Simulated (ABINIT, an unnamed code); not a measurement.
**A GW chain in ABINIT: MoSe2 (P6_3/mmc)**

How does a plane-wave GW calculation on MoSe2 (P6_3/mmc) run from the first input to the gap?

Method: PBE and many-body steps on it, plane waves, in ABINIT 10.8.3.

The database entry behind the starting cell has ideal inner coordinates that were not refined, so it need not match the best structure at ambient conditions.

**1. Set-up**

It takes space group P6_3/mmc (No. 194, hexagonal). The conventional cell has a = 3.288 Å, b = 3.288 Å, c = 12.900 Å, α = 90.00°, β = 90.00°, γ = 120.00°. Nearest to Mo lie 6 Se at 2.49 Å. Se has 3 Mo at 2.49 Å nearest. Farther neighbours and most contacts between anions are not listed.

The cell and positions come from the Crystallography Open Database and are kept as given unless a step says otherwise.

**2. Ground state**

This step: ABINIT 10.8.3; DFT, PBE, plane waves, norm-conserving pseudopotentials.

The ground-state density comes first.

run.abi

```
acell 3*1.0 Angstrom
rprim 
  3.287999999975 0.000000000006 0.000000000000
  -1.643999999993 2.847491527619 0.000000000000
  0.000000000000 0.000000000000 12.900000000000
ntypat 2
znucl 42 34
natom 6
typat 1 1 2 2 2 2
xred 
  0.333333333333 0.666666666667 0.250000000000
  0.666666666667 0.333333333333 0.750000000000
  0.333333333333 0.666666666667 0.625000000000
  0.666666666667 0.333333333333 0.125000000000
  0.333333333333 0.666666666667 0.875000000000
  0.666666666667 0.333333333333 0.375000000000
pp_dirpath "pseudos"
pseudos "Mo.upf, Se.upf"
ecut 48
ngkpt 6 6 2
nshiftk 1
shiftk 0 0 0
kptopt 1
chksymbreak 0
nband 69
occopt 1
tolvrs 1e-10
nstep 60
prtwf 0
optforces 0
optstress 0
indata_prefix "in"
outdata_prefix "out"
tmpdata_prefix "tmp"
```

Started as:

```console
> OMP_NUM_THREADS=1 mpirun -n 16 abinit run.abi > log
```

Numbers of over 12 decimals in the logs are rounded to 6 here.

What it wrote:

```text
.Version 10.8.3 of ABINIT. v10.8.2 released Aug 2026.

 Symmetries : space group P6_3/m m c (#194); Bravais hP (primitive hexag.)
================================================================================
 Values of the parameters that define the memory need of the present run
     intxc =       0    ionmov =       0      iscf =       7    lmnmax =       6
     lnmax =       6     mgfft =     160  mpssoang =       3    mqgrid =    7603
     natom =       6  nloc_mem =       1    nspden =       1   nspinor =       1
    nsppol =       1      nsym =      24    n1xccc =    2501    ntypat =       2
    occopt =       1   xclevel =       2
-    mband =          69        mffmem =           1         mkmem =           1
       mpw =       12975          nfft =      256000          nkpt =          14
================================================================================
  Rough estimation (10% accuracy) of disk space for files :
================================================================================

--------------------------------------------------------------------------------
------------- Echo of variables that govern the present computation ------------
--------------------------------------------------------------------------------
 -outvars: echo values of preprocessed input variables --------
            acell      1.8897261259E+00  1.8897261259E+00  1.8897261259E+00 Bohr

      chksymbreak           0
             ecut      4.80000000E+01 Hartree
-          fftalg         312

              ixc     -101130
              kpt      0.00000000E+00  0.00000000E+00  0.00000000E+00
                       1.66666667E-01  0.00000000E+00  0.00000000E+00
                       3.33333333E-01  0.00000000E+00  0.00000000E+00
                       5.00000000E-01  0.00000000E+00  0.00000000E+00
                       1.66666667E-01  1.66666667E-01  0.00000000E+00
                       3.33333333E-01  1.66666667E-01  0.00000000E+00
                       3.33333333E-01  3.33333333E-01  0.00000000E+00
                       0.00000000E+00  0.00000000E+00  5.00000000E-01
                       1.66666667E-01  0.00000000E+00  5.00000000E-01
                       3.33333333E-01  0.00000000E+00  5.00000000E-01
                       5.00000000E-01  0.00000000E+00  5.00000000E-01
[...]
kptrlatt        6    0    0      0    6    0      0    0    2
          kptrlen      3.72805170E+01
P           mkmem           1
            natom           6
            nband          69
            ngfft          40      40     160
             nkpt          14
            nstep          60
             nsym          24
           ntypat           2
              occ      2.000000  2.000000  2.000000  2.000000  2.000000  2.000000
                       2.000000  2.000000  2.000000  2.000000  2.000000  2.000000
                       2.000000  2.000000  2.000000  2.000000  2.000000  2.000000
                       2.000000  2.000000  2.000000  2.000000  2.000000  2.000000
                       2.000000  2.000000  2.000000  2.000000  2.000000  2.000000
                       2.000000  2.000000  2.000000  2.000000  2.000000  2.000000
                       2.000000  2.000000  2.000000  2.000000  2.000000  2.000000
                       2.000000  2.000000  2.000000  2.000000  2.000000  2.000000
                       2.000000  2.000000  2.000000  2.000000  2.000000  2.000000
                       2.000000  2.000000  2.000000  2.000000  2.000000  2.000000
                       2.000000  2.000000  0.000000  0.000000  0.000000  0.000000
[...]
optforces           0
        optstress           0
            prtwf           0
            rprim      3.2880000000E+00  6.0000000000E-12  0.0000000000E+00
[...]
spgroup         194

           tolvrs      1.00000000E-10

             xred      3.3333333333E-01  6.6666666667E-01  2.5000000000E-01
[...]
znucl       42.00000   34.00000

================================================================================

 chkinp: Checking input parameters for consistency.

================================================================================
== DATASET  1 ==================================================================
-   mpi_nproc: 16, omp_nthreads: 1 (-1 if OMP is not activated)
-    --> not optimal distribution: autoparal keyword recommended in input file <--

--- !DatasetInfo
iteration_state: {dtset: 1, }
dimensions: {natom: 6, nkpt: 14, mband: 69, nsppol: 1, nspinor: 1, nspden: 1, mpw: 12975, }
cutoff_energies: {ecut:  48.0, pawecutdg:  -1.0, }
electrons: {nelect:   1.24000000E+02, charge:   0.00000000E+00, occopt:   1.00000000E+00, tsmear:   1.00000000E-02, }

 Real(R)+Recip(G) space primitive vectors, cartesian coordinates (Bohr,Bohr^-1):
 R(1)=  6.2134195  0.0000000  0.0000000  G(1)=  0.1609420  0.0929199  0.0000000
 R(2)= -3.1067098  5.3809791  0.0000000  G(2)=  0.0000000  0.1858398  0.0000000
 R(3)=  0.0000000  0.0000000 24.3774670  G(3)=  0.0000000  0.0000000  0.0410215
 Unit cell volume ucvol=  8.1504307E+02 bohr^3
 Angles (23,13,12)=  9.00000000E+01  9.00000000E+01  1.20000000E+02 degrees

 getcut: wavevector=  0.0000  0.0000  0.0000  ngfft=  40  40 160
         ecut(hartree)=     48.000   => boxcut(ratio)=   2.06416

[...]
- Se Generated using ONCVPSP code by D. R. Hamann
- 34.00000  24.00000  171031                  znucl, zion, pspdat
12 -101130 2 -1 1214                          pspcod,pspxc,lmax,lloc,mmax
     nproj     2     2     2
  pspatm : epsatm=   25.39064422
         --- l  ekb(1:nproj) -->
[...]
pspatm: atomic psp has been read  and splines computed

   1.65510802E+04                                ecore*ucvol(ha*bohr**3)
--------------------------------------------------------------------------------

_setup2: Arith. and geom. avg. npw (full set) are   12945.375   12945.360

================================================================================

--- !BeginCycle
iteration_state: {dtset: 1, }
solver: {iscf: 7, nstep: 60, nline: 4, wfoptalg: 0, }
tolerances: {tolvrs: 1.00E-10, }

     iter   Etot(hartree)      deltaE(h)  residm     vres2
 ETOT  1  -1486.8635620412    -1.487E+03 1.822E+00 2.025E+03
 ETOT  2  -1493.2936455884    -6.430E+00 5.524E-02 9.342E+03
 ETOT  3  -1493.7299686256    -4.363E-01 6.495E-02 1.810E+02
 ETOT  4  -1493.7381796920    -8.211E-03 3.814E-03 1.705E+02
 ETOT  5  -1493.7440826639    -5.903E-03 1.907E-03 2.905E+01
 ETOT  6  -1493.7464029326    -2.320E-03 2.011E-03 5.223E+00
 ETOT  7  -1493.7466431633    -2.402E-04 8.863E-04 1.761E-02
 ETOT  8  -1493.7466446435    -1.480E-06 1.385E-03 5.955E-03
 ETOT  9  -1493.7466449294    -2.859E-07 6.508E-04 6.905E-04
 ETOT 10  -1493.7466450125    -8.315E-08 8.739E-04 2.458E-06
 ETOT 11  -1493.7466450130    -4.511E-10 4.130E-04 8.419E-07
 ETOT 12  -1493.7466450130     3.251E-11 5.445E-04 2.505E-08
 ETOT 13  -1493.7466450129     9.800E-11 2.677E-04 8.321E-10
 ETOT 14  -1493.7466450129    -1.705E-11 3.224E-04 9.336E-12

 At SCF step   14       vres2   =  9.34E-12 < tolvrs=  1.00E-10 =>converged.

--- !ResultsGS
iteration_state: {dtset: 1, }
comment   : Summary of ground state results
lattice_vectors:
- [  6.2134195,   0.0000000,   0.0000000, ]
- [ -3.1067098,   5.3809791,   0.0000000, ]
- [  0.0000000,   0.0000000,  24.3774670, ]
lattice_lengths: [   6.21342,    6.21342,   24.37747, ]
lattice_angles: [ 90.000,  90.000, 120.000, ] # degrees, (23, 13, 12)
lattice_volume:   8.1504307E+02
convergence: {deltae: -1.705E-11, res2:  9.336E-12, residm:  3.224E-04, diffor:  0.000E+00, }
etotal    :  -1.49374665E+03
entropy   :   0.00000000E+00
fermie    :   3.39518913E-01
cartesian_stress_tensor: null
pressure_GPa: null
xred      :
- [  3.3333E-01,   6.6667E-01,   2.5000E-01, Mo]
- [  6.6667E-01,   3.3333E-01,   7.5000E-01, Mo]
- [  3.3333E-01,   6.6667E-01,   6.2500E-01, Se]
- [  6.6667E-01,   3.3333E-01,   1.2500E-01, Se]
- [  3.3333E-01,   6.6667E-01,   8.7500E-01, Se]
- [  6.6667E-01,   3.3333E-01,   3.7500E-01, Se]
cartesian_forces: null
force_length_stats: {min: null, max: null, mean: null, }

 Integrated electronic density in atomic spheres:
 ------------------------------------------------
 Atom  Sphere_radius  Integrated_density
[...]
================================================================================

 ----iterations are completed or convergence reached----

 Mean square residual over all n,k,spin=   10.798E-07; max=  32.237E-05
 reduced coordinates (array xred) for    6 atoms
[...]
0.666666666667      0.333333333333      0.750000000000
       0.333333333333      0.666666666667      0.625000000000
       0.666666666667      0.333333333333      0.125000000000
       0.333333333333      0.666666666667      0.875000000000
       0.666666666667      0.333333333333      0.375000000000
 rms dE/dt=  0.0000E+00; max dE/dt=  0.0000E+00; dE/dt below (all hartree)
    1       0.000000000000      0.000000000000      0.000000000000
    2       0.000000000000      0.000000000000      0.000000000000
    3       0.000000000000      0.000000000000      0.000000000000
    4       0.000000000000      0.000000000000      0.000000000000
    5       0.000000000000      0.000000000000      0.000000000000
    6       0.000000000000      0.000000000000      0.000000000000

 cartesian coordinates (angstrom) at end:
    1     -3.67e-12     1.898328     3.225000
    2      1.644000     0.949164     9.675000
    3     -3.67e-12     1.898328     8.062500
    4      1.644000     0.949164     1.612500
    5     -3.67e-12     1.898328    11.287500
    6      1.644000     0.949164     4.837500
 length scales=  1.889726125908  1.889726125908  1.889726125908 bohr
              =  1.000000000000  1.000000000000  1.000000000000 angstroms
 prteigrs : about to open file out_EIG
 Fermi (or HOMO) energy (hartree) =   0.33952   Average Vxc (hartree)=  -0.41331
 Eigenvalues (hartree) for nkpt=  14  k points:
 kpt#   1, nband= 69, wtk=  0.01389, kpt=  0.0000  0.0000  0.0000 (reduced coord)
  -7.31439   -7.31439   -7.31439   -7.31439   -5.09091   -5.09091   -5.09091   -5.09091
  -5.09091   -5.09091   -5.09091   -5.09091   -5.08888   -5.08887   -5.08887   -5.08887
  -1.91317   -1.91317   -1.42314   -1.42314   -1.42314   -1.42314   -1.42312   -1.42312
  -1.42312   -1.42312   -1.42140   -1.42140   -1.42139   -1.42139   -1.42135   -1.42135
  -1.42134   -1.42134   -1.42072   -1.42072   -1.42060   -1.42059   -0.96432   -0.96432
  -0.95759   -0.95759   -0.95759   -0.95759   -0.21477   -0.20622   -0.17406   -0.16041
   0.09477    0.13209    0.21805    0.23185    0.23185    0.23232    0.23232    0.27096
   0.27096    0.27239    0.27239    0.29986    0.30735    0.33952    0.42825    0.42828
   0.43012    0.43013    0.43865    0.43873    0.44508
 prteigrs : prtvol=0 or 1, do not print more k-points.

--- !EnergyTerms
iteration_state     : {dtset: 1, }
comment             : Components of total free energy in Hartree
kinetic             :  6.29877997759868E+02
hartree             :  5.82293528632506E+02
xc                  : -1.36178660014255E+02
Ewald energy        : -7.00233141296774E+02
psp_core            :  2.03070005307541E+01
local_psp           : -1.56060132517912E+03
non_local_psp       : -3.29212045445865E+02
total_energy        : -1.49374664501288E+03
total_energy_eV     : -4.06469169110839E+04
band_energy         : -2.51931607902195E+02

== END DATASET(S) ==============================================================
================================================================================

 -outvars: echo values of variables after computation  --------
           etotal     -1.4937466450E+03
            nband          69
             nkpt          14
          spgroup         194
 [... the other variables as echoed above ...]

 Calculation completed.
```

Elapsed: 2 min, on 16 MPI ranks of Intel Xeon 6975P-C (Granite Rapids), shared host; peak memory 2.3 GiB; 32 min of CPU time.

This step gave:

```
total energy               : -40646.9169 eV
gap                        : 0.8933 eV
k of the valence top       : 0, 0, 0
k of the conduction bottom : 0.3333, 0.3333, 0
least direct gap           : 1.376 eV
```

The gap is indirect, with the least direct gap 0.48 eV higher.

**3. Empty states on the mesh, 6×6×1 mesh, 464 bands**

The sums over transitions need many empty states on a uniform mesh; this step solves for them.

Changes to run.abi since step 2:

```diff
@@ -19,3 +19,3 @@
 ecut 48
-ngkpt 6 6 2
+ngkpt 6 6 1
 nshiftk 1
@@ -24,9 +24,10 @@
 chksymbreak 0
-nband 69
-occopt 1
-tolvrs 1e-10
+iscf -2
+irdden 1
+istwfk *1
+nband 464
+nbdbuf 42
+tolwfr 1e-09
 nstep 60
-prtwf 0
-optforces 0
-optstress 0
+prtvol 0
 indata_prefix "in"
```

What it wrote:

```text
.Version 10.8.3 of ABINIT. v10.8.2 released Aug 2026.

 Symmetries : space group P6_3/m m c (#194); Bravais hP (primitive hexag.)
[... echo of the input left out ...]
== DATASET  1 ==================================================================
-   mpi_nproc: 16, omp_nthreads: 1 (-1 if OMP is not activated)
-    --> not optimal distribution: autoparal keyword recommended in input file <--

--- !DatasetInfo
iteration_state: {dtset: 1, }
dimensions: {natom: 6, nkpt: 7, mband: 464, nsppol: 1, nspinor: 1, nspden: 1, mpw: 12975, }
cutoff_energies: {ecut:  48.0, pawecutdg:  -1.0, }
electrons: {nelect:   1.24000000E+02, charge:   0.00000000E+00, occopt:   1.00000000E+00, tsmear:   1.00000000E-02, }

 Real(R)+Recip(G) space primitive vectors, cartesian coordinates (Bohr,Bohr^-1):
 R(1)=  6.2134195  0.0000000  0.0000000  G(1)=  0.1609420  0.0929199  0.0000000
 R(2)= -3.1067098  5.3809791  0.0000000  G(2)=  0.0000000  0.1858398  0.0000000
 R(3)=  0.0000000  0.0000000 24.3774670  G(3)=  0.0000000  0.0000000  0.0410215
 Unit cell volume ucvol=  8.1504307E+02 bohr^3
 Angles (23,13,12)=  9.00000000E+01  9.00000000E+01  1.20000000E+02 degrees

 getcut: wavevector=  0.0000  0.0000  0.0000  ngfft=  40  40 160
         ecut(hartree)=     48.000   => boxcut(ratio)=   2.06416

--- Pseudopotential description ------------------------------------------------
- Mo Generated using ONCVPSP code by D. R. Hamann
- 42.00000  14.00000  171031                  znucl, zion, pspdat
12 -101130 2 -1 1640                          pspcod,pspxc,lmax,lloc,mmax
     nproj     2     2     2
  pspatm : epsatm=   15.95693798
         --- l  ekb(1:nproj) -->
             0   13.833287    1.350687
             1    8.015347    1.134034
             2    2.765699    0.969071
 pspatm: atomic psp has been read  and splines computed

- Se Generated using ONCVPSP code by D. R. Hamann
- 34.00000  24.00000  171031                  znucl, zion, pspdat
12 -101130 2 -1 1214                          pspcod,pspxc,lmax,lloc,mmax
     nproj     2     2     2
  pspatm : epsatm=   25.39064422
         --- l  ekb(1:nproj) -->
[...]
pspatm: atomic psp has been read  and splines computed

--------------------------------------------------------------------------------

================================================================================
 prteigrs : about to open file out_EIG
 Non-SCF case, kpt    1 (  0.00000  0.00000  0.00000), residuals and eigenvalues=
  4.27E-10  4.18E-10  4.59E-10  5.40E-10  9.25E-11  9.08E-11  1.05E-10  9.66E-11
  9.00E-10  7.85E-11  7.18E-11  7.62E-11  7.96E-11  8.61E-11  7.55E-11  8.46E-11
  1.16E-10  1.14E-10  3.11E-10  2.63E-10  2.41E-10  1.74E-10  3.34E-10  2.92E-10
[...]
-7.3144E+00 -7.3144E+00 -7.3144E+00 -7.3144E+00 -5.0909E+00 -5.0909E+00
 -5.0909E+00 -5.0909E+00 -5.0909E+00 -5.0909E+00 -5.0909E+00 -5.0909E+00
 -5.0889E+00 -5.0889E+00 -5.0889E+00 -5.0889E+00 -1.9132E+00 -1.9132E+00
[...]
4.6253E+00  4.6253E+00  4.6537E+00  4.6538E+00  4.6853E+00  4.6860E+00
  4.6974E+00  4.6990E+00  4.7003E+00  4.7022E+00  4.7051E+00  4.7083E+00
  4.7123E+00  4.7183E+00
 prteigrs : prtvol=0 or 1, do not print more k-points.

--- !ResultsGS
iteration_state: {dtset: 1, }
comment   : Summary of ground state results
lattice_vectors:
- [  6.2134195,   0.0000000,   0.0000000, ]
- [ -3.1067098,   5.3809791,   0.0000000, ]
- [  0.0000000,   0.0000000,  24.3774670, ]
lattice_lengths: [   6.21342,    6.21342,   24.37747, ]
lattice_angles: [ 90.000,  90.000, 120.000, ] # degrees, (23, 13, 12)
lattice_volume:   8.1504307E+02
convergence: {deltae:  0.000E+00, res2:  0.000E+00, residm:  9.958E-10, diffor:  0.000E+00, }
etotal    :  -1.49374665E+03
entropy   :   0.00000000E+00
fermie    :   3.39518913E-01
cartesian_stress_tensor: null
pressure_GPa: null
xred      :
- [  3.3333E-01,   6.6667E-01,   2.5000E-01, Mo]
- [  6.6667E-01,   3.3333E-01,   7.5000E-01, Mo]
- [  3.3333E-01,   6.6667E-01,   6.2500E-01, Se]
- [  6.6667E-01,   3.3333E-01,   1.2500E-01, Se]
- [  3.3333E-01,   6.6667E-01,   8.7500E-01, Se]
- [  6.6667E-01,   3.3333E-01,   3.7500E-01, Se]
cartesian_forces: null
force_length_stats: {min: null, max: null, mean: null, }

 Integrated electronic density in atomic spheres:
 ------------------------------------------------
 Atom  Sphere_radius  Integrated_density
[...]
================================================================================

 ----iterations are completed or convergence reached----

 Mean square residual over all n,k,spin=   29.467E-11; max=  99.582E-11
 reduced coordinates (array xred) for    6 atoms
[...]
0.333333333333      0.666666666667      0.875000000000
       0.666666666667      0.333333333333      0.375000000000

 cartesian coordinates (angstrom) at end:
    1     -3.67e-12     1.898328     3.225000
    2      1.644000     0.949164     9.675000
    3     -3.67e-12     1.898328     8.062500
    4      1.644000     0.949164     1.612500
    5     -3.67e-12     1.898328    11.287500
    6      1.644000     0.949164     4.837500
 length scales=  1.889726125908  1.889726125908  1.889726125908 bohr
              =  1.000000000000  1.000000000000  1.000000000000 angstroms
 prteigrs : about to open file out_EIG
 Eigenvalues (hartree) for nkpt=   7  k points:
 kpt#   1, nband=464, wtk=  0.02778, kpt=  0.0000  0.0000  0.0000 (reduced coord)
[...]
4.62012    4.62012    4.62533    4.62533    4.65374    4.65382    4.68530    4.68604
   4.69739    4.69899    4.70031    4.70216    4.70509    4.70831    4.71231    4.71831
 prteigrs : prtvol=0 or 1, do not print more k-points.

== END DATASET(S) ==============================================================
================================================================================

 -outvars: echo values of variables after computation  --------
            nband         464
             nkpt           7
          spgroup         194
 [... the other variables as echoed above ...]

 Calculation completed.
```

The job ended after 13 min (16 MPI ranks; peak memory 2.2 GiB).

Numbers from this step:

```
gap                                                           : 0.8933 eV
k of the valence top                                          : 0, 0, 0
k of the conduction bottom                                    : 0.3333, 0.3333, 0
least direct gap                                              : 1.376 eV
k points computed                                             : 7
lowest point of the top converged band, above the valence top : 106.7911 eV
```

On this mesh the gap is 0.893 eV.

[end of part 1 of 2]

[Paths, hosts, dates, memory and timing lines, banners, echoed tables and standing remarks are left out of the program output.]

[Logs are printed without paths, hosts, clocks, repeated set-up lines and the standing remarks that a program may print on its own settings, such as how far it seeks lower states.]

[Runs of the session that timed out or met a known fault of the program may be left out.]

[Hosts, paths, dates, database ids (printed as entryN), source tags and the programs' standing remarks are cut or masked in the printed files.]

[G0W0 gaps are taken among the corrected bands and points alone; a level outside them can change the order at an edge.]

[Where the unnamed code stands beside ABINIT at settings called matched, ABINIT's density can come from a denser mesh and the files from another edition; pairs whose starting gaps differed by over 0.03 eV were left out, so agreement reads better than it is.]
